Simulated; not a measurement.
# How GaP absorbs and reflects light, part 2 of 2

Aim: the dielectric function of GaP, and the optical constants that follow from it.

DFT, PBE, plane-wave PAW, default files, scalar-relativistic, independent-particle optical response without local fields.

So far: The starting structure; Spectrum.

### 2. Spectrum (continued)

At chosen wavelengths:

```
wavelength (nm)     n      k  R (%)        1/α
           1550  3.36  0.000   29.3  over 1 mm
            800  3.57  0.000   31.6  over 1 mm
            633  3.82  0.069   34.2     722 nm
            405  4.22  1.555   43.1      21 nm
            365  3.97  1.421   40.6      20 nm
            248  2.10  3.386   60.2     5.8 nm
            193  1.22  2.820   62.2     5.4 nm
```

Rows near the edge hang on the gap, which this functional as a rule makes too small, and phonon-assisted absorption is left out.

A film 1 µm thick would pass 3 % of daylight and look orange, dark in transmission (x = 0.603, y = 0.391). A larger true gap would move the edge to shorter wavelengths and change the colour.

The f-sum over the summed bands holds 9.9 of the cell's 18 electrons outside the frozen cores. Up to 40 eV the strength has a mean oscillator energy of 5.4 eV, close to the main peak.

### 3. Static response with local fields

Perturbation theory gives the static response with local fields and the functional's kernel, and it needs no empty bands.

This step: DFT, PBE, plane-wave PAW, default files, scalar-relativistic, static field response by perturbation theory with local fields.

Contents of input.yaml:

```yaml
crystal:
  lattice:
    - [0.0, 2.72525, 2.72525]
    - [2.72525, 0.0, 2.72525]
    - [2.72525, 2.72525, 0.0]
  atoms:
    - { symbol: Ga, position: [0.0, 0.0, 0.0] }
    - { symbol: P, position: [0.75, 0.75, 0.75] }
kpoints:
  mp_grid: { grid: [7, 7, 7] }
scf:
  occupations: { method: fixed }
hamiltonian:
  xc: pbe
  pseudopotentials: { kind: paw }
dielectric: {}
```

Started as:

```console
$ dft run input.yaml --threads 2 --pin off --max-ram 5120MiB --backend cpu --events-out ev --progress --plain --runs-dir out
```

Numbers of over 12 decimals in the logs are rounded to 6 here.

The log of the run:

```text
[...]
Crystal: 2 atoms, lattice volume = 40.481 Å³
Basis set: ecut = 420 eV, 749 PW (Γ), exchange–correlation on 54×54×54 points (8 copies of the dense FFT grid, shifted against one another)
Bands: 13, of which v1, the nominal top of the filled ones, is band 9 counted from 1 (8 counted from 0)
Symmetry: 24 space group operations
k-points: 64 of 343 (irreducible under 4 space group operations, time reversal used)
[...]
SCF iter   1: F=—  HF=-4539.545187 eV  |F-HF|=—  |Δ(HF+E_count)|=         —  Δρ=1.51e-3  dr2=1.18e-3  ethr=1.77e-3  ⟨swp⟩=5.0  Hψ=4394  notcnv=0  defer=118
[...]
SCF iter   8: F=-4539.544218 eV  HF=-4539.544218 eV  |F-HF|=5.73e-11  |Δ(HF+E_count)|=  2.01e-10  Δρ=5.09e-7  dr2=5.38e-11  ethr=1.00e-12  ⟨swp⟩=5.5  Hψ=4729  notcnv=0
SCF 1 converged in 8 iterations: F = -4539.544218 eV  dr2 = 5.38e-11
[...]
NSCF: frozen V_eff on 6 k-points
DFPT response loops at Γ: preconditioner auto → none (the input reference at scf.mixing.eps_inf says where Resta's filter doesn't serve); β = 0.50; Broyden in place of MSR1
── the response to a field inside a basis, on 10×10×10 k-points: an SCF that follows is theirs, and a resumed run solves both again ──
Bands: 10, of which v1, the nominal top of the filled ones, is band 9 counted from 1 (8 counted from 0)
k-points: 110
[...]
Eigensolver: Dense (110 Hₖ)
SCF iter   1: F=—  HF=-4539.548947 eV  |F-HF|=—  |Δ(HF+E_count)|=         —  Δρ=2.25e-4  dr2=2.54e-5  ethr=1.00e-1
[...]
SCF iter   4: F=-4539.548941 eV  HF=-4539.548941 eV  |F-HF|=3.64e-9  |Δ(HF+E_count)|=   9.98e-8  Δρ=3.83e-6  dr2=3.86e-9  ethr=1.52e-9
SCF 1 converged in 4 iterations: F = -4539.548941 eV  dr2 = 3.86e-9
[...]
SCF converged after 8 iterations
Free energy (F): -4539.544218 eV
[...]
Internal energy: -4539.544218 eV  (E = F + TS)
E sigma→0 (E₀):  -4539.544218 eV
Fermi energy:    7.087827 eV
[...]
--- Band table (eV; the first three rows and the last of 64) ---
  k-point 0: bands = [... 5 lower, -5.4049, 7.0878, 7.0878, 7.0878, 8.9157, 10.9716, 10.9716, 10.9716]
  k-point 1: bands = [... 5 lower, -5.1414, 5.1360, 6.7992, 6.7992, 9.5384, 11.4059, 11.4059, 11.7779]
  k-point 2: bands = [... 5 lower, -4.4115, 2.6147, 6.3116, 6.3116, 9.1263, 11.8835, 11.8835, 14.0040]
  k-point 63: bands = [... 5 lower, -3.1112, 1.1858, 3.3011, 5.5556, 10.0000, 13.0897, 13.5183, 13.9834]
--- Dielectric response (ions clamped): 3 representative field directions + reference, inside a basis on a mesh of 1000 k-points (Σ response iterations 15) ---
  ε∞ (high-frequency dielectric tensor):
       10.372931     0.000000    -0.000000
        0.000000    10.372931     0.000000
       -0.000000     0.000000    10.372931
  Born effective charges Z* (e; rows j = field, columns β = displacement):
    site 0:
         2.14770    0.00000   -0.00000
         0.00000    2.14770    0.00000
        -0.00000    0.00000    2.14770
    site 1:
        -2.14770   -0.00000    0.00000
        -0.00000   -2.14770   -0.00000
         0.00000   -0.00000   -2.14770
  Z* charge neutrality: 1.890e-4 e pre-enforcement
  solved inside a basis spanned on kpoints, on 10×10×10 k-points transformed towards the longest dipole: ε∞ is read to err by 2.8e-2, Z* by 1.4e-2 e (field_mesh: kpoints solves on kpoints); Z* is corrected for what the basis lacks
```

It took 19 s on 2 threads of Intel Xeon Platinum 8488C (Sapphire Rapids), shared host; peak memory 0.55 GiB.

Read-outs, printed or worked out from the files:

* electronic dielectric constant ε∞, mean over x, y and z (by symmetry where fewer were run): 10.37

ε∞ with local fields:

```
10.37  0.00  0.00
 0.00 10.37  0.00
 0.00  0.00 10.37
```

Diagonal elements. Born, by row:

```
atom  Z*xx (e)  Z*yy (e)  Z*zz (e)
 Ga1     2.148     2.148     2.148
  P2    -2.148    -2.148    -2.148
```

Mean Born charges are Ga +2.15 and P -2.15, against formal valences of +3 and -3. They fall short of the ionic values, as in covalent bonds.

### 4. Outcome

```json
{
  "electronic dielectric constant ε∞, mean over x, y and z (by symmetry where fewer were run) (independent particles)": "10.9",
  "absorption onset, first axis (α over 10⁴ cm⁻¹, or the direct gap if that lies higher)": "1.91 eV",
  "main peak of Im epsilon, first axis": "4.48 eV",
  "centre of weight of the strongest loss peak in the window, first axis": "16.0 eV",
  "photocurrent from vertical transitions in a film 500 nm thick on a perfect mirror (two passes), AM1.5G, no front reflection, all carriers collected": "16.7 mA/cm²",
  "electronic dielectric constant ε∞, mean over x, y and z (by symmetry where fewer were run) (static response with local fields)": "10.4"
}
```

At this level (PBE, independent particles) GaP has ε∞ = 10.9 (10.4 with local fields) and n = 3.36 at 1550 nm; absorption sets in near 1.9 eV, and Im ε peaks at 4.5 eV. The absorption coefficient passes 10⁴ cm⁻¹ at 1.91 eV, inside the visible range. Distinct maxima of Im ε, read by a parabola through the highest points, lie at 2.94 eV (14), 4.48 eV (42) and 5.78 eV (14). The f-sum over the summed bands holds 9.9 of the cell's 18 electrons outside the frozen cores. Up to 40 eV the strength has a mean oscillator energy of 5.4 eV, close to the main peak. A film 1 µm thick would pass 3 % of daylight and look orange, dark in transmission (x = 0.603, y = 0.391). A larger true gap would move the edge to shorter wavelengths and change the colour. With local fields and the functional's kernel the static response is 10.4 against 10.9 for independent particles (-5 %). In the base spectrum excitons and phonon-assisted transitions are missing, and so are local fields; PBE gaps are as a rule too small, which pulls the onset down and ε∞ up. In the base run ε includes the program's bounded estimate of what the bands above those summed add.

[Logs are printed without paths, hosts, clocks, repeated set-up lines and the standing remarks that a program may print on its own settings, such as how far it seeks lower states.]

[Hosts, paths, dates, database ids (printed as entryN), source tags and the programs' standing remarks are cut or masked in the printed files.]
